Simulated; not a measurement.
# The AlP/GaP superlattice along [001]: levels across the interface, part 3 of 3

Aim: core levels and layer-resolved states across the AlP/GaP superlattice along [001].

DFT, LDA, plane-wave PAW, default files, scalar-relativistic.

So far: The structure; Relaxing the atoms; Bands by layer.

## (3) Bands by layer (continued)

The intensity has structure finer than the step of the table below, so its rows give means over 1 eV, whole bins alone (the curve runs from -16.4 to 1.47 eV). Peaks (eV: height): Al K-beta -10.0: 53.2, -2.2: 100.0; Al K-beta, E along x -10.0: 53.5, -2.2: 99.9; Al K-beta, E along y -10.0: 53.5, -2.2: 99.9; Al K-beta, E along z -10.0: 52.6, -2.2: 100; Al L2,3 -10.3: 29.9, -5.3: 99.9.

Shapes are the site's partial DOS without matrix elements, which overweights lines from ligand s bands. Intensity against emission energy less the core level's binding energy, zero at the valence-band maximum; means over each step; 7 of 15 lines; values in % of the unpolarised maximum:

```csv
emission energy less the core level's binding energy (eV),Al K-beta,"Al K-beta, E along x","Al K-beta, E along y","Al K-beta, E along z","Al L2,3",P K-beta,"P K-beta, E along x"
-15,1.78,1.79,1.79,1.77,0.837,1.17,1.18
-14,2.73,2.73,2.73,2.73,1.40,1.30,1.31
-13,5.04,5.00,5.00,5.13,3.25,1.17,1.17
-12,12.9,12.8,12.8,13.0,11.9,1.72,1.73
-11,32.6,32.9,32.9,32.1,25.6,2.82,2.84
-10,50.1,50.4,50.4,49.5,25.4,3.34,3.35
-9,26.2,26.3,26.3,26.1,8.14,3.10,3.12
-8,9.41,9.50,9.50,9.23,3.60,4.70,4.78
-7,8.64,9.09,9.09,7.75,6.58,13.5,13.8
-6,18.3,18.6,18.6,17.5,43.0,31.7,31.8
-5,26.8,26.0,26.0,28.3,75.4,37.6,37.9
-4,43.8,43.9,43.9,43.7,27.2,46.0,46.2
-3,80.9,81.2,81.2,80.3,22.6,75.7,76.1
-2,95.3,95.4,95.4,95.1,15.3,97.8,97.9
-1,55.2,55.5,55.5,54.8,5.61,77.4,76.6
0,12.9,13.0,13.0,12.6,1.14,25.2,24.5
```

Window up to 3.7 eV. Shell moments, by row:

```csv
element,shell,occupied states an atom,centre of occupied part (eV),rms width of occupied part (eV),centre up to the window's top (eV),rms width up to the window's top (eV)
Al,3s,0.853,-6.359,2.958,-3.448,5
Al,3p,1.774,-4.982,3.61,-2.605,4.698
P,3s,1.323,-9.42,2.458,-7.366,5.093
P,3p,3.81,-3.033,2.09,-2.419,2.692
Ga,4s,1.091,-7.115,2.837,-4.18,5.129
Ga,4p,1.923,-4.835,3.657,-2.961,4.591
Ga,3d,9.983,-14.43,0.8354,-14.42,0.928
```

Shapes are the site's partial DOS without matrix elements, which overweights lines from ligand s bands. Emission peaks, by row:

```csv
line,energy (eV),height (%)
Al K-beta,-10,53.23
Al K-beta,-5.154,27.29
Al K-beta,-2.204,100
"Al K-beta, E along x",-10,53.52
"Al K-beta, E along x",-5.154,26.34
"Al K-beta, E along x",-2.204,99.93
"Al K-beta, E along y",-10,53.52
"Al K-beta, E along y",-5.154,26.34
"Al K-beta, E along y",-2.204,99.93
"Al K-beta, E along z",-10,52.65
"Al K-beta, E along z",-5.204,29.2
"Al K-beta, E along z",-2.204,100.1
"Al L2,3",-10.35,29.96
"Al L2,3",-5.304,100
"Al L2,3",-3.404,23.9
P K-beta,-5.304,39.55
P K-beta,-1.804,100
"P K-beta, E along x",-5.304,39.94
"P K-beta, E along x",-1.854,100.1
"P K-beta, E along y",-5.304,39.94
"P K-beta, E along y",-1.854,100.1
"P K-beta, E along z",-5.304,38.79
"P K-beta, E along z",-1.804,99.81
"P L2,3",-14.5,5.316
"P L2,3",-9.904,100
"P L2,3",-5.104,12.5
Ga K-beta valence,-10.05,43.62
Ga K-beta valence,-2.304,100
"Ga K-beta valence, E along x",-10.05,44.07
"Ga K-beta valence, E along x",-2.304,100.4
"Ga K-beta valence, E along y",-10.05,44.07
"Ga K-beta valence, E along y",-2.304,100.4
"Ga K-beta valence, E along z",-10.05,42.74
"Ga K-beta valence, E along z",-2.304,99.16
Ga L3-N1,-10.6,40.68
Ga L3-N1,-6.204,100
```

The spectra weight each projected shell by its atomic cross section (Dirac–Hartree–Slater) and angular factor, for linear light with the analyser at 0° from the polarisation. Broadening, on top of any smearing of the DOS itself: a Gaussian of 0.15 eV and a Lorentzian of 0.05 eV plus 0.08 times the binding energy (full widths), Fermi edge at 20 K. Curves are cut 10 eV under the photon energy, above any shell that the free atom's threshold puts out of reach, or at the lower edge of the window: 11.2 eV at 21.2 eV, 16.5 eV at 40.8 eV, 16.5 eV at 100 eV, 16.5 eV at 1486.7 eV and 16.5 eV at 8047.8 eV. Dipole terms alone, which is rough above 3 keV; no background, satellites or final-state effects.

Share of each shell in the spectrum's area (%), by photon energy:

```csv
shell,21.2 eV,40.8 eV,100 eV,1486.7 eV,8047.8 eV
Al 3s,3.4,5.1,0.9,2.1,5.7
Al 3p,0.8,4.7,1.2,0.3,0.1
P 3s,4.8,22.0,5.2,14.1,43.7
P 3p,73.3,21.5,13.2,6.0,2.6
Ga 4s,0.2,2.8,0.8,4.5,28.0
Ga 4p,17.4,1.7,0.2,2.5,3.8
Ga 3d,0.0,42.2,78.4,70.5,16.0
```

Cross sections used, in Mb an electron:

```csv
shell,21.2 eV,40.8 eV,100 eV,1486.7 eV,8047.8 eV
Al 3s,0.15,0.15,0.053,3.5e-4,4.3e-6
Al 3p,0.070,0.10,0.040,4.0e-5,1.0e-7
P 3s,0.075,0.21,0.097,7.5e-4,1.1e-5
P 3p,0.40,0.15,0.10,1.6e-4,4.8e-7
Ga 4s,0.0091,0.067,0.038,5.8e-4,1.6e-5
Ga 4p,0.35,0.035,0.0097,2.1e-4,1.9e-6
Ga 3d,-,0.40,0.81,0.0015,2.2e-6
```

Regions along c: AlP middle from 2.7 to 6.7 Å, GaP middle from 13.5 to 17.4 Å.

States with weight above 0.08 nearest the zero at M of the zone, within the window kept, -6.8 to 3.9 eV (levels that the program groups as degenerate share a row):

```csv
E (eV),"weight, total","weight, AlP middle","weight, GaP middle"
-2.50,1.00,0.26,0.18
-2.50,1.00,0.19,0.11
-2.49,2.00,0.41,0.31
1.31,1.00,0.21,0.07
1.35,1.00,0.34,0.13
1.94,2.00,0.32,0.39
2.47,1.00,0.16,0.06
2.55,1.00,0.07,0.07
2.57,1.00,0.31,0.37
2.64,1.00,0.12,0.28
```

States with weight above 0.08 nearest the zero at Γ of the zone, within the window kept, -6.8 to 3.9 eV (levels that the program groups as degenerate share a row):

```csv
E (eV),"weight, total","weight, AlP middle","weight, GaP middle"
-1.65,2.00,0.47,0.47
-1.41,1.00,0.35,0.17
-1.39,1.00,0.08,0.14
-0.74,2.00,0.76,0.30
-0.68,2.00,0.13,0.24
-0.04,2.00,0.15,0.60
0.00,1.00,0.12,0.24
1.21,1.00,0.37,0.02
1.48,1.00,0.06,0.23
1.58,1.00,0.02,0.40
```

The largest force component on a free atom is 0.001 eV/Å, so the atoms are at rest for these settings too.

## (4) An end member: AlP

System of this step: AlP. It takes space group I-4m2 (No. 119, tetragonal). Conventional cell: a = 3.854 Å, b = 3.854 Å, c = 5.413 Å, α = 90.00°, β = 90.00°, γ = 90.00°. Nearest to Al lie 4 P at 2.35 Å. Nearest to P lie 4 Al at 2.35 Å. Farther neighbours are not listed.

The pure end member fixes one end of the scale.

Input file input.yaml:

```yaml
crystal:
  lattice:
    - [3.8540855109, 0.0, 0.0]
    - [0.0, 3.8540855109, 0.0]
    - [0.0, 0.0, 5.4125648629]
  atoms:
    - { symbol: Al, position: [0.0, 0.0, 0.0] }
    - { symbol: P, position: [0.5, 0.0, 0.25] }
    - { symbol: Al, position: [0.5, 0.5, 0.5] }
    - { symbol: P, position: [0.0, 0.5, 0.75] }
kpoints:
  mp_grid: { grid: [8, 8, 6] }
scf:
  occupations: { method: fermi_dirac, width: 0.02 }
  n_extra_bands: 8
hamiltonian:
  xc: lda
  pseudopotentials: { kind: paw }
output:
  forces: true
  stress: true
  write_potential: true
  volumetric_format: []
  dos:
    projected: true
    de: 0.05
    e_range: [-30, 12]
    nscf_kmesh: { grid: [12, 12, 8] }
```

On the command line:

```sh
$ dft run input.yaml --threads 4 --pin off --max-ram 11264MiB --backend cpu --events-out ev --progress --plain --runs-dir out
```

Numbers of over 12 decimals in the logs are rounded to 6 here.

The log of the run:

```text
[...]
Crystal: 4 atoms, lattice volume = 80.398 Å³
Basis set: ecut = 420 eV, 1539 PW (Γ)
Bands: 16, of which v1, the nominal top of the filled ones, is band 8 counted from 1 (7 counted from 0)
Symmetry: 16 space group operations
[...]
k-points: 60 of 384 (time reversal used)
[...]
SCF iter   1: F=—  HF=-2480.088794 eV  |F-HF|=—  |Δ(HF+E_count)|=         —  Δρ=4.34e-3  dr2=1.54e-2  ethr=1.77e-3  ⟨swp⟩=7.9  Hψ=7303  notcnv=0  defer=3
[...]
SCF iter   6: F=-2480.083658 eV  HF=-2480.083658 eV  |F-HF|=1.46e-11  |Δ(HF+E_count)|=  9.23e-10  Δρ=1.23e-7  dr2=2.16e-11  ethr=2.48e-11  ⟨swp⟩=11.2  Hψ=7026  notcnv=0
SCF 1 converged in 6 iterations: F = -2480.083658 eV  dr2 = 2.16e-11
[...]
SCF converged after 6 iterations
Free energy (F): -2480.083658 eV
[...]
Internal energy: -2480.083658 eV  (E = F + TS)
E sigma→0 (E₀):  -2480.083658 eV
Fermi energy:    5.695737 eV
[...]
--- Stress (GPa, compression-positive) ---
       -0.338443       0.000000      -0.000000
        0.000000      -0.338443       0.000000
       -0.000000      -0.000000       0.083810
  P = ⅓ Tr σ = -0.1977 GPa (-1.977 kbar)
--- Band table (eV; the first three rows and the last of 60) ---
  k-point 0: bands = [... 4 lower, 2.8109, 4.9723, 4.9723, 5.0050, 6.3829, 7.2698, 8.1931, 9.4704, ... 4 higher]
  k-point 1: bands = [... 4 lower, 2.9084, 4.4118, 4.7318, 4.7318, 6.5624, 7.4496, 8.8137, 9.1527, ... 4 higher]
  k-point 2: bands = [... 4 lower, 3.1943, 3.2776, 4.2017, 4.2017, 7.0437, 8.0194, 8.4560, 9.5990, ... 4 higher]
  k-point 59: bands = [... 4 lower, 1.7268, 1.7268, 2.0938, 2.0938, 9.2487, 9.2487, 10.9314, 10.9314, ... 4 higher]
```

It took 2.5 s on 4 threads of Intel Xeon 6975P-C (Granite Rapids), shared host; peak memory 0.46 GiB.

Numbers from this step:

| Item | Value |
| --- | --- |
| free energy | -2480.0837 eV |
| Fermi energy | 5.696 eV |
| symmetry operations | 16 |
| pressure | -0.1977 GPa |
| gap on the k-mesh | 1.378 eV |
| share of occupied states in no projected shell | 0.0073 of the occupied states in the window |

From the valence-band maximum. The planar mean, electrostatic potential by z:

```csv
z (Å),"planar mean, electrostatic potential (eV)"
0.00,-1.14
0.14,-1.19
0.41,-1.55
0.54,-1.82
0.68,-2.29
0.95,-3.96
1.08,-4.85
1.22,-5.46
1.49,-5.46
1.62,-4.85
1.76,-3.96
2.03,-2.29
2.17,-1.82
2.30,-1.55
2.57,-1.19
2.71,-1.14
2.98,-1.35
3.11,-1.55
3.25,-1.82
3.52,-3.03
3.65,-3.96
3.79,-4.85
4.06,-5.67
4.19,-5.46
4.33,-4.85
4.60,-3.03
4.74,-2.29
4.87,-1.82
5.14,-1.35
5.28,-1.19
```

Recipe: projected DOS times atomic cross section and asymmetry factor (unpolarised light, 54.7° from the beam), occupied states only, Fermi edge at 77 K, a Lorentzian width of 0.2 eV growing by 0.08 eV per eV of binding energy, and a resolution of 0.45 eV. Curves are cut 10 eV under the photon energy, above any shell that the free atom's threshold puts out of reach, or at the lower edge of the window: 11.2 eV at 21.2 eV, 13.1 eV at 60 eV, 13.1 eV at 900 eV, 13.1 eV at 1486.7 eV and 13.1 eV at 8047.8 eV. Matrix elements of the solid and inelastic losses aren't modelled, nor non-dipole terms, which matter above 3 keV.

How the area divides among the shells (%):

```csv
shell,21.2 eV,60 eV,900 eV,1486.7 eV,8047.8 eV
Al 3s,6.5,7.9,12.9,14.8,18.3
Al 3p,6.4,13.0,4.8,3.5,0.9
P 3s,5.0,20.4,41.4,49.7,71.0
P 3p,82.1,58.7,40.9,31.9,9.7
```

## (5) An end member: GaP

System of this step: GaP. It takes space group I-4m2 (No. 119, tetragonal). Conventional cell: a = 3.854 Å, b = 3.854 Å, c = 5.334 Å, α = 90.00°, β = 90.00°, γ = 90.00°. Ga has 4 P at 2.34 Å nearest. Nearest to P lie 4 Ga at 2.34 Å. Farther neighbours are not listed.

The pure end member fixes one end of the scale.

input.yaml, the sections that differ from step 4:

```yaml
crystal:
  lattice:
    - [3.8540855109, 0.0, 0.0]
    - [0.0, 3.8540855109, 0.0]
    - [0.0, 0.0, 5.3343448575]
  atoms:
    - { symbol: Ga, position: [0.0, 0.0, 0.0] }
    - { symbol: P, position: [0.5, 0.0, 0.25] }
    - { symbol: Ga, position: [0.5, 0.5, 0.5] }
    - { symbol: P, position: [0.0, 0.5, 0.75] }
# kpoints, scf, hamiltonian, output: as in step 4
```

The log of the run:

```text
[...]
Crystal: 4 atoms, lattice volume = 79.236 Å³
Basis set: ecut = 420 eV, 1521 PW (Γ)
Bands: 26, of which v1, the nominal top of the filled ones, is band 18 counted from 1 (17 counted from 0)
Symmetry: 16 space group operations
[...]
k-points: 60 of 384 (time reversal used)
[...]
SCF iter   1: F=—  HF=-8867.539583 eV  |F-HF|=—  |Δ(HF+E_count)|=         —  Δρ=6.48e-3  dr2=3.32e-2  ethr=1.77e-3  ⟨swp⟩=7.3  Hψ=8131  notcnv=0
[...]
SCF iter   7: F=-8867.526546 eV  HF=-8867.526546 eV  |F-HF|=7.17e-9  |Δ(HF+E_count)|=   8.67e-8  Δρ=3.66e-6  dr2=7.07e-9  ethr=2.78e-10  ⟨swp⟩=14.3  Hψ=11206  notcnv=0
SCF 1 converged in 7 iterations: F = -8867.526546 eV  dr2 = 7.07e-9
[...]
SCF converged after 7 iterations
Free energy (F): -8867.526546 eV
[...]
Internal energy: -8867.526546 eV  (E = F + TS)
E sigma→0 (E₀):  -8867.526546 eV
Fermi energy:    7.786565 eV
[...]
--- Stress (GPa, compression-positive) ---
       -1.527578       0.000000      -0.000000
        0.000000      -1.527578       0.000000
        0.000000       0.000000       0.060814
  P = ⅓ Tr σ = -0.9981 GPa (-9.981 kbar)
--- Band table (eV; the first three rows and the last of 60) ---
  k-point 0: bands = [... 14 lower, 4.2308, 7.0748, 7.0748, 7.1944, 8.4706, 8.6355, 8.8991, 10.8679, ... 4 higher]
  k-point 1: bands = [... 14 lower, 4.3538, 6.2883, 6.7241, 6.7241, 8.3927, 9.0495, 9.7241, 10.5420, ... 4 higher]
  k-point 2: bands = [... 14 lower, 4.7147, 4.8823, 6.0053, 6.0053, 8.5660, 9.6736, 9.8446, 10.8939, ... 4 higher]
  k-point 59: bands = [... 14 lower, 3.3917, 3.3917, 3.5307, 3.5307, 11.8468, 11.8468, 12.1279, 12.1279, ... 4 higher]
```

Run time: 4 s. Hardware: 4 threads; peak memory 0.48 GiB; 14 s of CPU time.

Numbers from this step:

```
free energy                                    : -8867.5265 eV
Fermi energy                                   : 7.787 eV
pressure                                       : -0.9981 GPa
gap on the k-mesh                              : 1.198 eV
share of occupied states in no projected shell : 0.0026 of the occupied states in the window
```

Simulated valence spectra by photon energy, shown to 13 eV, since a deeper line would dwarf them at some energies; the 100 % can be that line's tail at the edge; this run's widths, added to any smearing of the DOS itself: Gaussian 0.3 eV, Lorentzian 0.05 eV plus 0.05 an eV of depth. Table of intensity by binding energy, zero at the valence-band maximum; values in % of the maximum within 13 eV:

```csv
binding energy (eV),21.2 eV,100 eV,1486.7 eV,8047.8 eV
-1.0,0.902,1.69,1.88,0.638
-0.5,1.35,1.95,2.19,0.777
0.0,4.12,3.18,3.51,1.25
0.5,25.6,11.9,13.0,4.71
1.0,55.0,22.8,26.4,10.8
1.5,90.7,35.2,43.1,19.0
2.0,94.9,36.0,47.4,23.7
2.5,99.1,36.7,50.9,27.4
3.0,86.8,32.5,48.3,29.4
3.5,70.6,27.3,42.8,28.3
4.0,55.6,22.5,36.1,24.9
4.5,19.9,12.1,22.0,20.0
5.0,16.9,12.3,24.5,25.3
5.5,20.5,14.9,31.7,35.4
6.0,29.2,19.9,45.3,55.3
6.5,46.5,29.4,71.9,96.4
7.0,20.7,16.7,36.6,46.4
7.5,4.95,9.13,14.1,11.6
8.0,2.78,9.09,12.4,7.44
8.5,2.58,10.5,14.5,8.02
9.0,3.91,13.6,21.3,13.1
9.5,11.6,23.8,49.6,38.2
10.0,22.8,38.3,91.2,77.9
10.5,21.9,41.6,95.3,83.2
11.0,13.7,40.1,80.3,65.9
11.5,-,42.2,70.3,50.2
12.0,-,50.2,68.9,38.5
12.5,-,67.4,76.2,26.8
```

Maxima picked by a test of local sharpness, so broad peaks and shoulders can be missing; peaks within 0.45 eV of a curve's cut are left out. Valence peaks, by row:

```csv
photon energy (eV),binding energy (eV),height (% of the maximum within 13 eV),main shell,its share (%)
21.2,10.16,23.48,Ga 4p,62.9
21.2,6.557,47.58,P 3p,79.19
21.2,2.407,100,P 3p,70.51
100,14.76,1901,Ga 3d,99.86
100,10.51,41.6,Ga 3d,61
100,6.557,30,P 3p,53.16
100,2.357,37.26,P 3p,80.33
1487,14.76,1794,Ga 3d,99.57
1487,10.36,96.69,P 3s,55.42
1487,6.557,73.84,Ga 4s,57.22
1487,2.407,51.06,P 3p,47.18
8048,14.76,193.2,Ga 3d,96.09
8048,10.36,84.49,P 3s,63.82
8048,6.607,100,Ga 4s,85.57
8048,3.107,29.7,Ga 4s,39.1
```

From the valence-band maximum. The planar mean, electrostatic potential by z:

```csv
z (Å),"planar mean, electrostatic potential (eV)"
0.00,-2.70
0.15,-2.68
0.30,-2.66
0.59,-2.85
0.74,-3.41
0.89,-4.26
1.04,-5.21
1.19,-5.94
1.48,-5.94
1.63,-5.21
1.78,-4.26
1.93,-3.41
2.07,-2.85
2.37,-2.66
2.52,-2.68
2.67,-2.70
2.82,-2.68
3.11,-2.64
3.26,-2.85
3.41,-3.41
3.56,-4.26
3.70,-5.21
4.00,-6.20
4.15,-5.94
4.30,-5.21
4.45,-4.26
4.59,-3.41
4.89,-2.64
5.04,-2.66
5.19,-2.68
```

The spectra weight each projected shell by its atomic cross section (Dirac–Hartree–Slater) and angular factor, for unpolarised light with the analyser at 54.7° from the beam. Broadening, on top of any smearing of the DOS itself: a Gaussian of 0.3 eV and a Lorentzian of 0.05 eV plus 0.05 times the binding energy (full widths), Fermi edge at 300 K. Curves are cut 10 eV under the photon energy, above any shell that the free atom's threshold puts out of reach, or at the lower edge of the window: 11.2 eV at 21.2 eV, 16.4 eV at 100 eV, 16.4 eV at 1486.7 eV and 16.4 eV at 8047.8 eV. Dipole terms alone, which is rough above 3 keV; no background, satellites or final-state effects.

Share of each shell in the spectrum's area (%), by photon energy:

```csv
shell,21.2 eV,100 eV,1486.7 eV,8047.8 eV
Ga 4s,0.4,0.5,3.7,30.5
Ga 4p,29.7,0.2,2.4,6.4
Ga 3d,0.0,93.5,84.9,36.6
P 3s,3.6,1.5,5.7,23.6
P 3p,66.3,4.3,3.4,3.0
```

## (6) Summary of results

| Quantity | Value |
| --- | --- |
| valence top of GaP above that of AlP | +0.57 eV (mean potential over one period in the middle of each side, tied to the strained bulks) |
| gaps of the strained bulks | AlP 1.38 eV, GaP 1.20 eV |

What this shows: The valence top of GaP above that of AlP comes to +0.57 eV. Step by step: the mean potential in the middle of the AlP side and of the GaP side, each less its bulk's mean potential counted from that bulk's valence top, puts the two valence tops at -0.31 and +0.26 eV on the superlattice's scale. A full set of core levels wasn't obtained in this session. At 21.2 eV the valence spectrum has its highest listed peaks within 10.8 eV at 1.6 eV (P 3p), 2.2 eV (P 3p), 3.5 eV (P 3p) and 5.4 eV (P 3p). At 1486.7 eV the valence spectrum has its highest listed peaks within 13 eV at 1.6 eV (P 3p), 2.2 eV (P 3p), 5.4 eV (mixed, Al 3s leading), 6.3 eV (Ga 4s) and 10.0 eV (P 3s), and the deeper Ga 3d line at 14.5 eV is higher still (without the spin–orbit splitting that a measurement shows). The shell named is the one with most of the intensity, cross sections included, not always the one with most states there. In the main run, from 1486.7 eV towards hard X-rays the P 3s share grows by 30 points, as its cross section falls more slowly with photon energy than those of the shells it gains on. Semilocal functionals put filled localised shells such as Ga 3d too near the top of the filled states. The offset carries the semilocal error of both valence tops and lacks spin–orbit coupling, and each side is only a few planes thick. Semilocal gaps are too small as a rule.

[Logs are printed without paths, hosts, clocks, repeated set-up lines and the standing remarks that a program may print on its own settings, such as how far it seeks lower states.]

[Hosts, paths, dates, database ids (printed as entryN), source tags and the programs' standing remarks are cut or masked in the printed files.]

[Maps of the electrostatic potential energy from the program leave out the sawtooth potential of an applied field or a dipole correction, so their vacuum need not be flat; work functions include it.]
